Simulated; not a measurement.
## What HgS (Fm-3m) distorts into

Aim: this structure of HgS (Fm-3m) is to be tested for unstable modes, and one is followed downhill.

Program: an electronic-structure code. Level of theory: DFT PBEsol, scalar-relativistic, plane waves, PAW; PAW set soft_1. Results are calculated unless marked as measured.

## Step 1: Set-up

The structure is cubic, space group Fm-3m (No. 225). Conventional cell: a = 5.452 Å, b = 5.452 Å, c = 5.452 Å, α = 90.00°, β = 90.00°, γ = 90.00°. Nearest to Hg lie 6 S at 2.73 Å. Nearest to S lie 6 Hg at 2.73 Å. Farther neighbours and most contacts between anions are not listed.

## Step 2: Phonons on a q mesh

The cell comes from relaxations at this level that are not shown. Stability and thermal properties need the whole zone. Linear response on a 4×4×4 q mesh gives force constants as far as a supercell of that size would.

input.yaml reads:

```yaml
crystal:
  lattice:
    - [0.0, 2.7261758284, 2.7261758284]
    - [2.7261758284, 0.0, 2.7261758284]
    - [2.7261758284, 2.7261758284, 0.0]
  atoms:
    - { symbol: Hg, position: [0.0, 0.0, 0.0] }
    - { symbol: S, position: [0.5, 0.5, 0.5] }
kpoints:
  mp_grid: { grid: [16, 16, 16] }
hamiltonian:
  xc: pbesol
  pseudopotentials: { kind: paw, paw: { folder: soft_1 }, xc_functional: pbe }
scf:
  occupations: { method: methfessel_paxton, width: 0.2 }
output:
  eigenvalues: true
phonons:
  method: dfpt
  qmesh: [4, 4, 4]
  temperatures: { t_max: 1000, t_step: 50 }
  qpath:
    path:
      - [[0.0, 0.0, 0.0], [0.5, 0.0, 0.5], [0.625, 0.25, 0.625]]
      - [[0.375, 0.375, 0.75], [0.0, 0.0, 0.0], [0.5, 0.5, 0.5], [0.5, 0.25, 0.75], [0.5, 0.0, 0.5]]
    npoints: 10
```

Launch:

```
$ dft run input.yaml --threads 4 --pin off --max-ram 10240MiB --backend cpu --events-out ev --progress --plain --runs-dir out
```

Numbers of over 12 decimals in the logs are rounded to 6 here.

Log:

```text
Engine: dft, aarch64-unknown-linux-gnu
Pseudopotentials: kind: paw
Pseudopotential: Hg, paw, valence charge 20, recommended cutoff 420 eV (normal), soft_1/Hg.paw
Pseudopotential: S, paw, valence charge 6, recommended cutoff 420 eV (normal), soft_1/S.paw
Functional definition: PBEsol
  exchange = pbesol_x
  correlation = pbesol_c
Crystal: 2 atoms, lattice volume = 40.522 Å³
Basis set: ecut = 420 eV, 821 PW (Γ), exchange–correlation on 54×54×54 points (8 copies of the dense FFT grid, shifted against one another)
Bands: 17, of which v1, the nominal top of the filled ones, is band 13 counted from 1 (12 counted from 0)
Symmetry: 48 space group operations
k-points: 145 of 4096
Non-local potential: Hg, projectors of the file, l = 0: 3, l = 1: 2, l = 2: 2, l = 3: 1
Non-local potential: S, projectors of the file, l = 0: 2, l = 1: 2, l = 2: 1
PAW form: soft (Blöchl's): semilocal exchange-correlation on the pseudo side does not see the compensation charge
PAW frozen core: Hg, regenerated for the run's functional, and the local potential with it (the file was generated under x = pbe(κ = 0.804, μ = 0.219515), c = pbe(β = 0.066725))
PAW frozen core: S, regenerated for the run's functional, and the local potential with it (the file was generated under x = pbe(κ = 0.804, μ = 0.219515), c = pbe(β = 0.066725))
PAW one-centre angular grid: Hg, 590 points (default); XC on 64 Gauss nodes
PAW one-centre angular grid: S, 110 points (default); XC on 64 Gauss nodes
Initial density: superposition of atomic densities (chi_scale 0.1, normalization cell, long waves kept (reshape's long-wave potential 0.00 eV rms))
Initial wavefunctions: pseudopotential atomic-orbital guess
Functional: x = pbesol(κ = 0.804, μ = 0.123457), c = pbesol(β = 0.046)
SCF iter   1: F=—  HF=-14555.031565 eV  |F-HF|=—  |Δ(HF+E_count)|=         —  Δρ=2.23e-2  dr2=1.88e-1  ethr=3.10e-3  ⟨swp⟩=6.4  Hψ=13289  notcnv=0
preconditioner: auto → Kerker (q_TF=auto, 2.534 Å⁻¹)  [metal: Δε(μ)=0.026 eV  Ē_g=11.412 eV  σ=0.200 eV  W_gap=0.11  n_scr=14 (ndim 8)  ℏωp=24.7 eV  f_vac=0.000  D(μ)=1.02/eV (n_scr^D=8)]
SCF iter   2: F=—  HF=-14555.007898 eV  |F-HF|=—  |Δ(HF+E_count)|=   2.37e-2  S|Δr|=    0.00e0  Δρ=1.35e-2  dr2=7.39e-2  ethr=7.23e-4  ⟨swp⟩=1.0  Hψ=3625  notcnv=0
SCF iter   3: F=—  HF=-14554.990410 eV  |F-HF|=—  |Δ(HF+E_count)|=   1.75e-2  S|Δr|=    0.00e0  Δρ=2.67e-3  dr2=1.64e-3  ethr=2.84e-4  ⟨swp⟩=2.2  Hψ=3197  notcnv=0
SCF iter   4: F=—  HF=-14554.990862 eV  |F-HF|=—  |Δ(HF+E_count)|=   4.53e-4  S|Δr|=    0.00e0  Δρ=6.85e-4  dr2=1.31e-4  ethr=6.32e-6  ⟨swp⟩=2.5  Hψ=5269  notcnv=0
SCF iter   5: F=—  HF=-14554.990890 eV  |F-HF|=—  |Δ(HF+E_count)|=   2.82e-5  S|Δr|=    0.00e0  Δρ=8.56e-5  dr2=2.00e-6  ethr=5.04e-7  ⟨swp⟩=2.3  Hψ=3778  notcnv=0
SCF iter   6: F=—  HF=-14554.990890 eV  |F-HF|=—  |Δ(HF+E_count)|=   1.65e-7  S|Δr|=    0.00e0  Δρ=1.60e-5  dr2=5.50e-8  ethr=7.70e-9  ⟨swp⟩=2.3  Hψ=3842  notcnv=0
SCF iter   7: F=—  HF=-14554.990890 eV  |F-HF|=—  |Δ(HF+E_count)|=   8.25e-8  S|Δr|=    0.00e0  Δρ=3.43e-6  dr2=5.42e-9  ethr=2.12e-10  ⟨swp⟩=2.0  Hψ=3825  notcnv=0
SCF iter   8: F=—  HF=-14554.990890 eV  |F-HF|=—  |Δ(HF+E_count)|=   2.04e-9  S|Δr|=    0.00e0  Δρ=8.19e-7  dr2=3.03e-10  ethr=2.08e-11  ⟨swp⟩=2.1  Hψ=3636  notcnv=0
SCF iter   9: F=—  HF=-14554.990890 eV  |F-HF|=—  |Δ(HF+E_count)|=  3.46e-10  S|Δr|=    0.00e0  Δρ=1.40e-7  dr2=1.05e-11  ethr=1.16e-12  ⟨swp⟩=2.0  Hψ=3686  notcnv=0
SCF iter  10: F=-14554.990890 eV  HF=-14554.990890 eV  |F-HF|=3.64e-12  |Δ(HF+E_count)|=  3.64e-12  S|Δr|=    0.00e0  Δρ=2.43e-8  dr2=1.79e-13  ethr=1.00e-12  ⟨swp⟩=5.8  Hψ=9666  notcnv=0
SCF 1 converged in 10 iterations: F = -14554.990890 eV  dr2 = 1.79e-13
  greatest PAW one-centre occupation: 1.000 electrons in one spin orbital (limit 2), on the Hg atom at site 0 (counted from 0), in its partial waves of l = 0
Initial density: read from a saved state, or passed on in memory by an earlier SCF of this step, an earlier step, the calling program or the single point that the run made first
iter 1 solved again at ethr=7.04e-8 eV; its pass at ethr=3.10e-3 eV (dr2=1.83e-5 eV) is discarded
SCF iter   1: F=—  HF=-14554.990884 eV  |F-HF|=—  |Δ(HF+E_count)|=         —  Δρ=4.13e-7  dr2=6.85e-11  ethr=7.04e-8  ⟨swp⟩=4.0  Hψ=21008  notcnv=0
eigensolver tolerance schedule: the retry pair's looser diagonalisation over-reported the residual by 267190.49 of it (diagonalisation noise at an unbounded share of the residual, at the tolerance the schedule requests for it); recorded, not acted on — ethr = c·dr2/N_el stays at c = 1.0e-1
preconditioner: auto → Kerker (q_TF=auto, 2.534 Å⁻¹)  [metal: Δε(μ)=0.013 eV  Ē_g=11.531 eV  σ=0.200 eV  W_gap=0.06  n_scr=14 (ndim 8)  ℏωp=24.7 eV  f_vac=0.004  D(μ)=1.14/eV (n_scr^D=8)]
SCF iter   2: F=—  HF=-14554.990890 eV  |F-HF|=—  |Δ(HF+E_count)|=   6.29e-6  S|Δr|=    0.00e0  Δρ=2.46e-7  dr2=2.30e-11  ethr=1.00e-12  ⟨swp⟩=4.0  Hψ=6633  notcnv=0
SCF iter   3: F=-14554.990890 eV  HF=-14554.990890 eV  |F-HF|=1.64e-11  |Δ(HF+E_count)|=  3.64e-12  S|Δr|=    0.00e0  Δρ=1.53e-7  dr2=8.94e-12  ethr=1.00e-12  ⟨swp⟩=3.7  Hψ=7113  notcnv=0
SCF 2 converged in 3 iterations: F = -14554.990890 eV  dr2 = 8.94e-12
phonons: the bands overlap, so this run is a metal and interpolates without the dipole-dipole term. If the crystal is really an insulator or semiconductor, its LO-TO splitting is missing
NSCF: frozen V_eff on 145 k-points
NSCF: frozen V_eff on 349 k-points
DFPT response loops at q = (0, 0, 0) (fractional): preconditioner auto → Kerker (q_TF=auto, 2.534 Å⁻¹) (partly filled bands, converged f_vac=0.004); β = 1.00, the filter's whole step (`scf.mixing.beta` (0.50) is not read by the response loops under this deck's `scf.mixing.preconditioner`; to damp them name `kerker` or `kerker_dos`, under which they read `scf.mixing.beta`, and type it under 1.00, their step now; both keys bind the ground state too); Broyden in place of MSR1
NSCF: frozen V_eff on 4352 k-points
DFPT response loops at q = (0, 0, 0.25) (fractional): mixed as the last ones told, above
NSCF: frozen V_eff on 2196 k-points
DFPT response loops at q = (0, 0, -0.5) (fractional): mixed as the last ones told, above
NSCF: frozen V_eff on 2320 k-points
DFPT response loops at q = (0, 0.25, 0.25) (fractional): mixed as the last ones told, above
NSCF: frozen V_eff on 8192 k-points
DFPT response loops at q = (0, 0.25, -0.5) (fractional): mixed as the last ones told, above
NSCF: frozen V_eff on 4352 k-points
DFPT response loops at q = (0, 0.25, -0.25) (fractional): mixed as the last ones told, above
NSCF: frozen V_eff on 1242 k-points
DFPT response loops at q = (0, -0.5, -0.5) (fractional): mixed as the last ones told, above
NSCF: frozen V_eff on 2320 k-points
DFPT response loops at q = (0.25, -0.5, -0.25) (fractional): mixed as the last ones told, above
SCF converged after 10 iterations
Stability not checked: this state was not tested for a lower state beside it, because cold or Methfessel-Paxton smearing, or corrected tetrahedra, fill the levels in a way that the test cannot read (fill_not_monotonic; see scf.lower_state_search)
Free energy (F): -14554.990890 eV
Harris-Foulkes:  -14554.990890 eV  (|F-HF|=3.64e-12)
Internal energy: -14554.988078 eV  (E = F + TS)
E sigma→0 (E₀):  -14554.990187 eV
Entropy (-TS):   -0.002812 eV (-1.406 meV/atom)
Fermi energy:    11.406891 eV
Step filling:    the computed levels leave a gap of 0.0221 eV = 0.1 smearing widths at the electron count; against every level under it full and every level over it empty, smearing changes F+E_penalty+E_count by -0.804 meV and its σ→0 estimate by -0.101 meV
--- Per-component energies (eV) ---
  E_band       = -414.369371
  E_kinetic    = 679.449511
  E_local      = -2922.253600  (includes V_loc(G=0)·N_el)
  E_nonlocal   = 121.986868
  E_hartree    = 1251.704278
  E_xc         = -296.154485
  E_vxc        = -330.624269  (∫ρ·V_xc dr)
  E_paw        = -10405.077445  (= ΣΔE_a)
  E_vpaw       = -466.336863  (= ΣTr[D̂ρ^β])
  E_aug_tail   = 0.000442  (compensation charges beyond the density's cutoff)
  E_ewald      = -2985.034306
  E_core_change = 0.390659  (= ΣΔE_core)
  E_smearing   = -0.002812  (= −TS)
  E_closure    = 0.000000  (closes the sum)
  Σ components = -14554.990890   (vs F -14554.990890, Δ=0.00e0)
--- Band table (eV; the first three rows and the last of 145) ---
  k-point 0: bands = [... 9 lower, 4.9887, 9.9917, 9.9917, 9.9917, 10.6879, 20.9063, 20.9063, 20.9063]
  k-point 1: bands = [... 9 lower, 5.0002, 9.3642, 10.0504, 10.0504, 11.3319, 20.2396, 20.8067, 20.8067]
  k-point 2: bands = [... 9 lower, 5.0411, 8.5345, 10.2166, 10.2166, 12.2102, 19.2338, 20.3192, 20.3192]
  k-point 144: bands = [... 9 lower, 6.0091, 7.5194, 7.8172, 7.8172, 13.7635, 17.7152, 18.7043, 18.7043]
--- Phonons (Γ-DFPT): 2 representative perturbations + reference (Σ response iterations 6) ---
  ASR residual: 4.308e-6 → 0.000e0 eV/Å²; symmetrization residual: 4.472e-7 eV/Å²
  ASR residual per site (eV/Å²): 4.31e-6 2.32e-6
  Γ frequencies (cm⁻¹): 0.00 0.00 0.00 146.42 146.42 146.42
--- Phonons (arbitrary-q DFPT): 8 irreducible q on the 4×4×4 mesh ---
  q = [0.0000, 0.0000, 0.0000] (star 1, of the zone-centre solve; hermiticity 4.10e-7, symmetrization 9.91e-12): -0.00 0.00 0.00 146.42 146.42 146.42
  q = [0.0000, 0.0000, 0.2500] (star 8, 2 solved perturbations on 2176 of 4096 k-point pairs; hermiticity 1.25e-6, symmetrization 1.38e-12): -29.79 -29.79 78.17 80.88 80.88 200.21
  q = [0.0000, 0.0000, -0.5000] (star 4, 2 solved perturbations on 1098 of 4096 k-point pairs; hermiticity 1.53e-13, symmetrization 7.96e-13): -129.51 -129.51 68.91 68.91 108.21 228.39
  q = [0.0000, 0.2500, 0.2500] (star 6, 4 solved perturbations in 3616 linear systems a pass and spin channel, the states on 1160 of 4096 k-point pairs; hermiticity 1.50e-6, symmetrization 8.56e-13): 35.91 35.91 81.18 165.32 175.60 175.60
  q = [0.0000, 0.2500, -0.5000] (star 24, 4 solved perturbations in 12544 linear systems a pass and spin channel, the states on 4096 of 4096 k-point pairs; hermiticity 1.38e-6, symmetrization 2.22e-12): 53.96 64.22 83.57 129.42 175.78 226.76
  q = [0.0000, 0.2500, -0.2500] (star 12, 4 solved perturbations in 6672 linear systems a pass and spin channel, the states on 2176 of 4096 k-point pairs; hermiticity 1.23e-6, symmetrization 8.45e-13): -105.94 49.77 69.23 93.30 203.71 205.10
  q = [0.0000, -0.5000, -0.5000] (star 3, 4 solved perturbations in 1940 linear systems a pass and spin channel, the states on 621 of 4096 k-point pairs; hermiticity 1.79e-6, symmetrization 5.79e-13): 44.69 44.69 63.74 197.41 197.41 255.41
  q = [0.2500, -0.5000, -0.2500] (star 6, 4 solved perturbations in 3498 linear systems a pass and spin channel, the states on 1160 of 4096 k-point pairs; hermiticity 1.80e-6, symmetrization 8.59e-13): 57.04 57.04 79.23 130.30 229.18 229.18
  sum rule: each row above includes the acoustic sum rule's correction from the zone centre's row sums; it moved no ω² by more than (0.14 cm⁻¹)²
  mesh force constants: q→R imaginary residual 4.90e-18; ASR residual 4.308e-6 → 0.000e0 eV/Å²; symmetrization residual 2.220e-15 eV/Å²
  interpolated dispersion: 62 rows × 6 modes
  density of states and harmonic sums: on the 20×20×20 q-mesh, interpolated from the force constants of a 4×4×4 supercell (no non-analytic term)
  largest difference from the sums on the solved wave vectors: F 6.02e-2 eV, S 7.52e-5 and C_V 1.97e-5 eV/K
  zero-point energy: 0.040400 eV/cell   skipped modes (ω ≤ 0): 119, of them read as no rigid motion or as one in doubt: 116 (4.340e-1 modes/cell left out, lowest -129.51 cm⁻¹)   left out of the sums: 7.24e-2 of the cell's modes: C_V's classical limit lies that fraction below 3 k_B per atom; for a crystal, a wire or a layer, F and S can be off by more, and a phonons.interpolated_qmesh denser along its periods is the remedy for the sampling
```

Run time: 9.9 min. Hardware: 4 threads of Arm Neoverse V1, shared host; peak memory 5.5 GiB; 39 min of CPU time.

This step gave:

```
volume per atom                                         : 20.26 Å³
gap on the k-mesh                                       : 0 eV
sum-rule residual before enforcement                    : 4.31e-6 eV/Å²
lowest frequency on the path                            : -129.5 cm⁻¹
point group                                             : m-3m
highest frequency on the path or at a solved wavevector : 255.4 cm⁻¹
highest optical mode at the zone centre (no LO-TO term) : 146.4 cm⁻¹
lowest optical zone-centre mode                         : 146.4 cm⁻¹
lowest mode on the q mesh (acoustic modes at Γ apart)   : -129.5 cm⁻¹
```

Frequencies (cm⁻¹) solved at each irreducible wavevector; negative means imaginary. Frequencies by wavevector, by row:

| q in reciprocal lattice units | star | mode 1 | mode 2 | mode 3 | mode 4 | mode 5 | mode 6 |
| --- | --- | --- | --- | --- | --- | --- | --- |
| 0 0 0 | 1 | 0 | 0 | 0 | 146.4 | 146.4 | 146.4 |
| 0 0 0.25 | 8 | -29.8 | -29.8 | 78.2 | 80.9 | 80.9 | 200.2 |
| 0 0 -0.5 | 4 | -129.5 | -129.5 | 68.9 | 68.9 | 108.2 | 228.4 |
| 0 0.25 0.25 | 6 | 35.9 | 35.9 | 81.2 | 165.3 | 175.6 | 175.6 |
| 0 0.25 -0.5 | 24 | 54 | 64.2 | 83.6 | 129.4 | 175.8 | 226.8 |
| 0 0.25 -0.25 | 12 | -105.9 | 49.8 | 69.2 | 93.3 | 203.7 | 205.1 |
| 0 -0.5 -0.5 | 3 | 44.7 | 44.7 | 63.7 | 197.4 | 197.4 | 255.4 |
| 0.25 -0.5 -0.25 | 6 | 57 | 57 | 79.2 | 130.3 | 229.2 | 229.2 |

Interpolated from a 4×4×4 q mesh. The phonon branches at the labelled points (cm⁻¹):

```
    point  branch 1  branch 2  branch 3  branch 4  branch 5  branch 6
        Γ         0         0         0       146       146       146
  halfway        36        36        81       165       176       176
        X        45        45        64       197       197       255
  halfway        49        56        63       182       200       253
        U        57        60        75       136       206       244
jump to K        57        60        75       136       206       244
  halfway       -98        42        67        86       178       191
        Γ         0         0         0       146       146       146
  halfway       -30       -30        78        81        81       200
        L      -130      -130        69        69       108       228
  halfway        23        66        70        92       165       227
        W        57        57        79       130       229       229
  halfway        50        62        65       168       207       249
        X        45        45        64       197       197       255
```

The phonon branches as a text plot (rows in cm⁻¹):

```
    247 |           *******                                 *****
    231 |         **       **                  *************
    215 |        *         ****              **         *   **
    199 |       ***********  ***            *          *      ***
    183 |      **      *        **         *                  *
    167 |    ***        *        ***     **           *
    151 |******          *        *******                   **
    135 |  **             *          *   *               ***
    119 |                           *     *          *
    103 |                                  *  ********  *
     87 |      ***         ****** **        **        *****
     71 |    **   ***** *** ******         *************   *** **
     55 |   *          *********  **      *         *  *********
     39 |  * **********         **  *    *                     **
     23 | ***                     ****  ****          *
      7 |**                          ****
     -9 |
    -25 |                         **        *
    -41 |
    -57 |                   *
    -73 |                        *           *       *
    -89 |                                     *    **
   -105 |                    ****
   -121 |                                      *****
         Γ           X  U|K            Γ         L        W     X
```

Symmetry leaves 8 wavevectors to solve. The lowest mode among them, the acoustic zeros apart, lies at q = (0, 0, -0.5) and is imaginary, 129.5i cm⁻¹, so the energy falls along it.

## Step 3: The mode frozen in, largest atomic shift 0 Å

The mode followed lies at q = (0, 0, -0.5) with frequency 129.5i cm⁻¹ and is 2-fold degenerate, the softest among the wavevectors solved. At small amplitude the distorted cell has space group no. 15 by a symmetry search on the positions. The undistorted cell that holds it gives the zero of energy on the same k mesh.

System of this step: HgS. Symmetry: Fm-3m, No. 225, cubic system. The conventional cell has a = 5.452 Å, b = 5.452 Å, c = 5.452 Å, α = 90.00°, β = 90.00°, γ = 90.00°. Nearest to Hg lie 6 S at 2.73 Å. Nearest to S lie 6 Hg at 2.73 Å. Farther neighbours and most contacts between anions are not listed.

input.yaml, the sections that differ from step 2:

```yaml
crystal:
  lattice:
    - [0.0, 2.7261758284, 2.7261758284]
    - [-2.7261758284, 2.7261758284, 0.0]
    - [-2.7261758284, -2.7261758284, 5.4523516568]
  atoms:
    - { symbol: Hg, position: [0.0, 1.0, 1.0] }
    - { symbol: Hg, position: [0.0, 0.5, 0.5] }
    - { symbol: S, position: [0.5, 0.25, 0.75] }
    - { symbol: S, position: [0.5, 0.75, 0.25] }
kpoints:
  mp_grid: { grid: [15, 15, 15] }
output:
  forces: true
  stress: true
  eigenvalues: true
# hamiltonian, scf: as in step 2
# phonons: removed
```

Log:

```text
[...]
Crystal: 4 atoms, lattice volume = 81.044 Å³
Basis set: ecut = 420 eV, 1617 PW (Γ), exchange–correlation on 54×54×90 points (8 copies of the dense FFT grid, shifted against one another)
Bands: 32, of which v1, the nominal top of the filled ones, is band 26 counted from 1 (25 counted from 0)
Symmetry: 24 space group operations
[...]
k-points: 344 of 3375
[...]
k-point 0: bands = [... 22 lower, 9.9902, 9.9902, 10.6873, 11.6086, 11.6086, 14.3089, 16.6081, 16.8101, ... 2 higher]
  k-point 1: bands = [... 22 lower, 10.0071, 10.0071, 10.9445, 11.5878, 11.5878, 14.3203, 16.6027, 16.8491, ... 2 higher]
  k-point 2: bands = [... 22 lower, 10.0569, 10.0569, 11.3884, 11.5273, 11.5273, 14.3485, 16.5918, 16.9642, ... 2 higher]
  k-point 343: bands = [... 22 lower, 8.1165, 8.3545, 9.8326, 10.1097, 13.4058, 13.6518, 16.9110, 17.1046, ... 2 higher]
[key lines of the parts left out:]
SCF converged after 7 iterations
Free energy (F): -29109.984445 eV
Fermi energy:    11.404150 eV
P = ⅓ Tr σ = -0.0279 GPa (-0.279 kbar)
```

Wall time 10 s (4 threads); peak memory 0.81 GiB; 41 s of CPU time.

Numbers from this step:

```
pressure                         : -0.02795 GPa
energy from the undistorted cell : 0 meV/atom
```

The run ends at a pressure of -0.03 GPa.

(Continued in part 2 of 3.)

[Logs are printed without paths, hosts, clocks, repeated set-up lines and the standing remarks that a program may print on its own settings, such as how far it seeks lower states.]

[Hosts, paths, dates, database ids (printed as entryN), source tags and the programs' standing remarks are cut or masked in the printed files.]
